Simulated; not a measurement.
# SiC (F-43m): O_C, q = 0, part 2 of 2

Aim: the structure, spin and electronic states of O_C in SiC (F-43m) with charge 0. The model is a cell of 54 host atoms with 1 C taken out and 1 O put in.

Plane-wave PAW DFT, r2SCAN; relaxation and single points of a defect supercell.

So far: The structure; Relaxation, r2SCAN.

## (3) Levels and charges at this geometry

Level of this step: plane-wave PAW DFT, r2SCAN; single point of a neutral defect supercell on the structure relaxed with r2SCAN; PAW set soft_1.

This run also reports how far each state near the gap is spread, and the spin density at the nuclei.

Input file q0_M2.point/input.yaml:

```yaml
crystal:
  checkpoint: "../q0_M2.relax.run"
  host: checkpoint
basis:
  ecutwfc: 500
  xc_grid: 2
hamiltonian:
  xc: r2scan
  pseudopotentials: { kind: paw, paw: { folder: soft_1 } }
kpoints:
  mp_grid: { grid: [2, 2, 2], shift: [0.5, 0.5, 0.5] }
magnetization:
  spin_polarized: true
  initial_magnetization: 2
  spin_locking: { lock_magnetization: hard }
scf:
  occupations: { method: fixed }
  max_iter: 60
output:
  forces: true
  eigenvalues: true
  charged_corrections:
    epsilon: 7.06
    static_epsilon: 10.43
    defect_position: [0.416667, 0.416667, 0.416667]
  eigenstates: { localisation: true }
  populations: true
  efg: {}
  band_densities: [{ bands: [v1, v1] }, { bands: [c1, c1] }]
  write_density: true
  write_potential: true
  volumetric_format: npy
  elf: true
checkpoint:
  read: "../q0_M2.relax.run"
  write: "../q0_M2.point.run"
  compress: false
  write_wavefunctions: false
  write_every: 100000
```

Command:

```bash
$ dft run input.yaml --threads 4 --pin off --max-ram 7536MiB --backend cpu --events-out ev --progress --plain --runs-dir out
```

Numbers of over 12 decimals in the logs are rounded to 6 here.

Output:

```text
[...]
crystal.checkpoint: the structure is that of <dir>, a `relax` run, at its step 13: its result, under r2scan at a charge of 0 e; 54 atoms read, 0 with a starting moment; crystal.structure_sha256 for this input is
[...]
Crystal: 54 atoms, lattice volume = 558.142 Å³
Basis set: ecut = 500 eV, 14163 PW (Γ), exchange–correlation on 144×144×144 points (8 copies of the dense FFT grid, shifted against one another)
Bands: 164, of which v1, the nominal top of the filled ones, is band 109 counted from 1 (108 counted from 0)
Symmetry: 1 space group operations
[...]
k-points: 4 of 8 (time reversal used)
[...]
Stability of the state it starts from, as read at its close in the collinear treatment: not read, because the mixer in use, unlike msr1, does not test its closes by its own steps (another_mixer); its run was given moments
Starting moments: Σ|m| = 2 μB on 54 of 54 sites; this step starts from the density that it was given
[...]
SCF iter   1: F=—  HF=-24379.923388 eV  |F-HF|=—  |Δ(HF+E_count)|=         —  Δρ=7.75e-7 (↑7.75e-7 ↓7.69e-7)  dr2=1.55e-8  dr2_τ=3.37e-11  dr2_m=2.39e-12  M=2.000 μB ∫|m|=2.109 μB  β_m=1.20  ethr=2.26e-11  ⟨swp⟩=3.1  Hψ=3068  notcnv=0
[...]
SCF iter   2: F=-24379.923388 eV  HF=-24379.923388 eV  |F-HF|=1.31e-10  |Δ(HF+E_count)|=  4.18e-10  Δρ=5.94e-7 (↑5.93e-7 ↓5.94e-7)  dr2=9.09e-9  dr2_τ=2.02e-11  dr2_m=9.96e-13  M=2.000 μB ∫|m|=2.109 μB  ethr=7.10e-12  ⟨swp⟩=6.9  Hψ=5743  notcnv=0
SCF 1 converged in 2 iterations: F = -24379.923388 eV  dr2 = 9.09e-9
[...]
this state was not tested for a lower state beside it, because the mixer in use, unlike msr1, does not test its closes by its own steps (another_mixer; see scf.mixing.algorithm and scf.lower_state_search)
SCF converged after 2 iterations
Magnetization: 2.0000 μB (110.0000 up, 108.0000 down)
Absolute magnetization: 2.1144 μB (∫|ρ↑−ρ↓|, with the PAW one-centre terms)
[...]
Per-site moments (μB) at R_I (Å): [(0.00431069, 0.777706), (0.00192967, 0.776421), (0.00664699, 0.774505), [... 51 left out ...]
Free energy (F): -24379.923388 eV
[...]
Internal energy: -24379.923388 eV  (E = F + TS)
E sigma→0 (E₀):  -24379.923388 eV
Fermi energy:    11.798198 (↑ 12.135302, ↓ 9.174723) eV
[...]
--- Forces (eV/Å), atoms counted from 1 ---
  atom   1  Si     0.00030720    -0.00013637    -0.00033742
  atom   2  C     -0.00011030    -0.00008455     0.00017654
  [... 9 atoms left out ...]
  atom  12  C      0.00004366    -0.00010583    -0.00000520
  [... 3 atoms left out ...]
  atom  16  C     -0.00004871    -0.00001549     0.00007278
  [... 7 atoms left out ...]
  atom  24  C      0.00001833    -0.00014336     0.00012019
  [... 2 atoms left out ...]
  atom  27  Si     0.00026466     0.00001102    -0.00022660
  atom  28  O     -0.00004271    -0.00006786     0.00010459
  atom  29  Si    -0.00002267    -0.00001201    -0.00034135
  [... 2 atoms left out ...]
  atom  32  C      0.00005573    -0.00001313    -0.00003923
  atom  33  Si     0.00018171    -0.00028024     0.00014111
  [... 10 atoms left out ...]
  atom  44  C      0.00010172    -0.00016164     0.00011841
  atom  45  Si     0.00009706    -0.00010354     0.00004740
  [... 9 atoms left out ...]
  max |Σ_I F_I| component: 5.13e-3 eV/Å
--- PAW observables at the nuclei: V_zz in 10²¹ V/m², potentials from the cell's mean, atoms counted from 1 ---
  [... 22 lines on atoms farther from the defect left out ...]
  atom  12  C  V_zz =    +0.586870   η = 0.3739   by run symmetry: allowed
            electrostatic potential = -418.323312 V   contact ρ = 865.583671 e/Å³   contact ρ_s (e/Å³): all electrons +0.123553, valence +0.114330
  [... 6 lines on atoms farther from the defect left out ...]
  atom  16  C  V_zz =    +0.566653   η = 0.4188   by run symmetry: allowed
[...]
atom  24  C  V_zz =    +0.572899   η = 0.4102   by run symmetry: allowed
[...]
atom  27  Si V_zz =    +4.528910   η = 0.0059   by run symmetry: allowed
[...]
atom  28  O  V_zz =    -8.858208   η = 0.0092   by run symmetry: allowed
[...]
atom  29  Si V_zz =    +8.174948   η = 0.1085   by run symmetry: allowed
[...]
atom  32  C  V_zz =    +0.566255   η = 0.4193   by run symmetry: allowed
[...]
atom  33  Si V_zz =    +8.330645   η = 0.1143   by run symmetry: allowed
[...]
atom  44  C  V_zz =    +0.587586   η = 0.3724   by run symmetry: allowed
[...]
atom  45  Si V_zz =    +8.178610   η = 0.1084   by run symmetry: allowed
[...]
--- Band table (eV; the first three rows and the last of 8) ---
[...]
[... further k-points left out ...]
--- Löwdin populations: 54 sites ---
  site symbol       q [e]    m [muB]
     0     Si      2.9548     0.0242
     1      C      4.9719     0.0079
  [... 9 atoms left out ...]
    11      C      4.9668     0.0059
  [... 3 atoms left out ...]
    15      C      4.9671     0.0068
  [... 7 atoms left out ...]
    23      C      4.9687     0.0092
  [... 2 atoms left out ...]
    26     Si      3.1485     0.5030
    27      O      6.6988     0.0720
    28     Si      2.8549     0.0797
  [... 2 atoms left out ...]
    31      C      4.9668     0.0061
    32     Si      2.8616     0.0876
  [... 10 atoms left out ...]
    43      C      4.9671     0.0065
    44     Si      2.8550     0.0798
  [... 9 atoms left out ...]
  spilling = 0.010912 (of n_electrons = 218.000000)
--- Band densities, each state counted as filled ---
  window                                       electrons  max residual (eV)  cut levels
  bands: [v1, v1]                    1.000000 + 1.000000             3.4e-5           0
  bands: [c1, c1]                    1.000000 + 1.000000             3.0e-5           0
```

Elapsed: 47 s, on 4 threads of Arm Neoverse V2, shared host; peak memory 2.7 GiB.

States next to the filling edge at the first k-point, on the run's own zero (eigenstates.tsv). The participation number counts the atoms that a state is spread over, of 54; bands count from 0.

```tsv
spin	band	energy (eV)	occupation	participation	largest share on	share
down	102	8.491	1.00	37.9	C24	0.04
down	103	8.564	1.00	34.6	C54	0.05
down	104	8.653	1.00	39.0	C6	0.04
down	105	8.656	1.00	39.1	C14	0.05
down	106	9.172	1.00	35.0	C42	0.05
down	107	9.175	1.00	34.9	C18	0.05
down	108	11.587	0.00	26.3	Si27	0.09
down	109	12.308	0.00	49.4	Si3	0.03
down	110	12.313	0.00	49.5	Si7	0.03
down	111	12.700	0.00	43.5	Si27	0.04
down	112	12.907	0.00	27.8	Si27	0.14
up	104	8.636	1.00	39.0	C14	0.05
up	105	8.637	1.00	39.0	C6	0.04
up	106	9.155	1.00	34.9	C18	0.05
up	107	9.156	1.00	34.9	C42	0.05
up	108	11.023	1.00	15.7	Si27	0.19
up	109	12.135	1.00	49.0	Si33	0.03
up	110	12.175	0.00	49.6	Si7	0.03
up	111	12.263	0.00	24.4	Si27	0.13
up	112	12.611	0.00	46.6	Si1	0.04
up	113	12.879	0.00	50.1	Si33	0.04
up	114	12.909	0.00	50.4	Si29	0.03
```

Under r2SCAN at the first k-point of a 2×2×2 shifted mesh, the highest filled state is spin up, spread over 49 of 54 atoms, and the lowest empty one, 0.55 eV below it, is spin down, spread over 26 of 54 atoms.

Löwdin populations of the atoms near the centre, and their excess over far atoms of the same element, which can also hold differences between inequivalent host sites (the log counts sites from 0):

```tsv
atom	distance from the centre (Å)	electrons	excess
O28	0.29	6.699	-
Si29	1.95	2.855	-0.100
Si33	1.96	2.862	-0.094
Si45	1.96	2.855	-0.100
Si27	2.20	3.149	0.193
C12	3.05	4.967	-0.008
C16	3.05	4.967	-0.008
C32	3.05	4.967	-0.008
```

The largest moments in the atoms' spheres: Si27 0.10, O28 0.06, Si33 0.02, Si45 0.01, Si29 0.01, Si21 0.01 μB.

Contact couplings A = (2/3) μ0 ge μB gN μN ρs / (2S h), for each element's most abundant magnetic isotope:

```tsv
atom	isotope	distance from the centre (Å)	contact spin density (e/Å³)	A (MHz)
Si27	29Si	2.20	2.03	-133.7
O28	17O	0.29	2.77	-124.2
Si33	29Si	1.96	0.383	-25.2
Si21	29Si	4.73	0.321	-21.1
Si45	29Si	1.96	0.313	-20.6
Si29	29Si	1.95	0.313	-20.6
Si9	29Si	4.74	0.305	-20.1
Si25	29Si	4.74	0.304	-20.0
C34	13C	3.08	0.233	19.4
C8	13C	5.33	0.199	16.6
```

Spin density in the ac plane at fractional y = 0.417, through the centre, with atoms of C and O within 0.45 Å of it.

Ten even steps from '_' (-0.01 e/Å³) to '@' (0.18 e/Å³), each cell a mean:
```
______________..........______......____________....
________________..........______________________....
____________________________________________________
__________________....______________________________
__________________......____________________________
____________________....____________________________
____________________________________________________
______________....__________________________________
..__________..........__________....______________..
....________............__________________________..
....________________________________________________
__....______________________________________________
____..____......__..==::..______________..______..__
....______..::::....##@@--____....______....__......
::..______..::----..::**--____....______......__....
....________::==++--......____......______....__....
..__________..--++++--..______......______________..
..________..__..::----::..____......______________..
__________....____........__________________________
__________....______________________________________
____________________________________________________
________________________..__________________________
__________________......__......____________________
______________......::..____......__________________
```
Columns run along a (9.2 Å), rows up along c (9.2 Å). Atoms in or near the plane, at fractional coordinates: C at (0.08, 0.08), C at (0.08, 0.42), C at (0.09, 0.75), C at (0.42, 0.08), O at (0.43, 0.43), C at (0.42, 0.75), C at (0.75, 0.09), C at (0.75, 0.42), C at (0.75, 0.75).

ELF in the ac plane at fractional y = 0.417, through the centre, with atoms of C and O within 0.45 Å of it. It is the smooth field of the valence electrons, not physical close to the nuclei.

Values, 13 rows by 16 columns, each cell a mean:
```
0.46 0.56 0.50 0.54 0.37 0.39 0.57 0.54 0.54 0.45 0.34 0.51 0.51 0.49 0.51 0.33
0.82 0.59 0.19 0.09 0.41 0.79 0.70 0.31 0.09 0.25 0.72 0.80 0.47 0.12 0.14 0.58
0.68 0.52 0.59 0.27 0.42 0.71 0.52 0.61 0.38 0.27 0.68 0.58 0.55 0.52 0.21 0.55
0.80 0.35 0.64 0.77 0.47 0.79 0.52 0.49 0.82 0.51 0.69 0.69 0.36 0.80 0.65 0.53
0.56 0.71 0.68 0.80 0.47 0.41 0.70 0.66 0.71 0.54 0.32 0.64 0.67 0.69 0.67 0.29
0.70 0.46 0.21 0.23 0.24 0.47 0.48 0.23 0.14 0.29 0.64 0.66 0.36 0.15 0.20 0.54
0.76 0.69 0.45 0.14 0.12 0.63 0.76 0.67 0.27 0.23 0.69 0.74 0.66 0.33 0.15 0.60
0.68 0.20 0.67 0.64 0.35 0.42 0.72 0.64 0.72 0.35 0.72 0.53 0.28 0.75 0.48 0.62
0.72 0.71 0.73 0.80 0.58 0.48 0.40 0.59 0.62 0.39 0.43 0.78 0.69 0.78 0.73 0.36
0.53 0.41 0.32 0.37 0.37 0.63 0.52 0.15 0.11 0.32 0.57 0.53 0.40 0.31 0.34 0.43
0.85 0.71 0.29 0.10 0.44 0.80 0.78 0.45 0.11 0.32 0.77 0.83 0.61 0.19 0.12 0.59
0.63 0.29 0.65 0.42 0.41 0.70 0.35 0.54 0.56 0.35 0.70 0.44 0.39 0.66 0.33 0.59
0.83 0.58 0.71 0.83 0.44 0.74 0.69 0.57 0.85 0.57 0.60 0.81 0.56 0.81 0.71 0.47
```
Columns run along a (9.2 Å), rows up along c (9.2 Å). Atoms in or near the plane, at fractional coordinates: C at (0.08, 0.08), C at (0.08, 0.42), C at (0.09, 0.75), C at (0.42, 0.08), O at (0.43, 0.43), C at (0.42, 0.75), C at (0.75, 0.09), C at (0.75, 0.42), C at (0.75, 0.75).

Electrostatic potential energy in the ac plane at fractional y = 0.417, through the centre, with atoms of C and O within 0.45 Å of it. With pseudopotentials it is smooth inside the atoms' cores, unlike the true potential.

Values in eV, 13 rows by 16 columns, each cell a mean:
```
-12   6  10   7 -10 -16   2   9   9  -3 -18  -5   8  10   4 -16
  1   7  12  12   8   2   4  11  12  10   4   2   9  12  11   6
-14 -24   3  10  10  -4 -28  -7  11  11   5 -25 -17   8  11  10
 -6 -35 -21   3  -5  -2 -27 -31   2  -1   0 -16 -36  -6   2  -2
 -9   3   4   5 -14 -17   1   4   7  -7 -19  -3   4   7   0 -19
 -4   7  12  11   5  -3   2  10  12   8  -2  -1   9  12  10   1
-10  -9  10  12  12   4 -20  -8  10  12   6 -13  -3  11  12   9
-16 -42 -12   9  10   9 -17 -31  -4   5   3 -27 -39  -3   6   5
 -5  -5  -3   2  -6   3   9   3   4  -8 -16  -4  -7   1  -2 -17
 -9   6  11   7  -7  -6   7  12  11   4 -11  -7   8  11   7  -8
  0   3  11  12   9   3   2  11  12  12   6  -3   6  12  12   9
-18 -37  -6   9   8  -4 -37 -18   8   9   4 -32 -31   4   9   8
 -3 -21 -14   2  -9  -4 -15 -24   1  -6  -7  -6 -22  -3  -1 -10
```
Columns run along a (9.2 Å; values clipped at the 3rd and 97th percentile), rows up along c (9.2 Å). Atoms in or near the plane, at fractional coordinates: C at (0.08, 0.08), C at (0.08, 0.42), C at (0.09, 0.75), C at (0.42, 0.08), O at (0.43, 0.43), C at (0.42, 0.75), C at (0.75, 0.09), C at (0.75, 0.42), C at (0.75, 0.75).

From the caveats of place-levels on the r2SCAN run of this state at a 2×2×2 shifted mesh, each cut to its opening words:

- charge 0 (2 μB): its alignment with the host at atomic sites is doubtful: the mean over the far sites moves by -0.1396 eV from their farther parts to their nearer, more than [...]
- charge 0 (2 μB): its moments are held at its close (magnetization.spin_locking), by a field of 0.274 eV a Bohr magneton, and its energy and levels are of the state that this [...]
- charge 0 (2 μB): flagged: stability check not made

## (4) What came out

| Item | Value |
| --- | --- |
| charge | 0 |
| total moment | 2.00 μB, locked in the input |
| energy over the lowest state of this charge, uncorrected | 0.70 eV |
| energy gained in the first finished relaxation of this state as set up | 2.88 eV, from the randomly displaced start |
| largest displacement from the ideal sites | 0.32 Å |
| neighbours of O28 | Si 1.87, Si 1.87, Si 1.89, Si 2.49, C 2.85, C 2.85, C 2.85 Å |
| move of O28 off its site | 0.29 Å |
| highest filled state at the first k-point | spin up, spread over 49 of 54 atoms |
| lowest empty state at the first k-point | 0.55 eV below it, spin down, spread over 26 of 54 atoms |

In words: At charge 0 the cell relaxes by 2.88 eV from its start (a figure that depends in part on that start) in its first finished relaxation; after the last one (r2SCAN) atoms stand up to 0.32 Å from the ideal sites; at the first k-point the highest filled state is spread over 49 of 54 atoms and the lowest empty one lies 0.55 eV below it. place-levels (r2SCAN) holds charge 0 at 0 μB (lowest) and 2 μB (0.70 eV over the lowest), and puts (+1/0) at 1.77 eV (with band filling) and (0/−1) at 1.87 eV (with band filling) above the valence top, with a gap of 1.71 eV. Another run of this charge, with another spin or start, lies 0.70 eV lower under r2SCAN at a 2×2×2 shifted mesh, so this is not the ground state. The energy fell by 2.875 eV from the randomly displaced start; against the sites as typed, Si27 ends farthest off, by 0.32 Å, once the mean shift is taken out. Under r2SCAN the spin or a carrier reads as spread out; as far as it is, those hyperfine couplings shrink as the cell grows and aren't those of a centre alone. What this leaves open: r2SCAN makes the gap too small and tends to spread out bound carriers.

[Logs are printed without paths, hosts, clocks, repeated set-up lines and the standing remarks that a program may print on its own settings, such as how far it seeks lower states.]

[Hosts, paths, dates, database ids (printed as entryN), source tags and the programs' standing remarks are cut or masked in the printed files.]

[A defect's name tells the site on which it was built; relaxed atoms can leave that site.]

[For some hosts the program warned that the k-mesh of the response run may be too coarse for force constants and the static dielectric constant; such warnings are not shown here.]
